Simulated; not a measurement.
```
! title: BaS (Fm-3m) at temperature and pressure
! method: DFT RPBE, scalar-relativistic, plane waves, PAW
! program: unnamed code
! settings of one run: cutoff 487.2 eV, 8×8×8 k-mesh, fixed occupations, highest temperature 800 K, 4×4×4 q-mesh
! cost: 7 runs, 18 min in all on 4 threads of Arm Neoverse V2, shared host (the runs of this entry)
! notes: The program’s warnings: thermal expansion settings.
! settings of these figures: RPBE, 487.2 eV, k 8×8×8, q 4×4×4, 2 GPa
! volume expansion coefficient at 298 K: 41.70 1e-6/K
! C_P at 298 K: 24.52 J/mol-atom/K
! entropy at 298 K: 40.53 J/mol-atom/K
! isothermal bulk modulus at 298 K: 42.50 GPa
! Grüneisen parameter at 298 K: 1.476
! volume at 298 K: 33.29 Å³/atom
! principal linear expansion coefficients at 298 K: 13.9, 13.9, 13.9 1e-6/K
CELL_PARAMETERS angstrom
0.00000 3.20443 3.20443
3.20443 0.00000 3.20443
3.20443 3.20443 0.00000
ATOMIC_POSITIONS crystal
Ba 0.00000 0.00000 0.00000
S 0.50000 0.50000 0.50000
```

[Logs are printed without paths, hosts, clocks, repeated set-up lines and the standing remarks that a program may print on its own settings, such as how far it seeks lower states.]

[Hosts, paths, dates, database ids (printed as entryN), source tags and the programs' standing remarks are cut or masked in the printed files.]

[A step with changed settings may run another functional than the one named; its input shows which.]
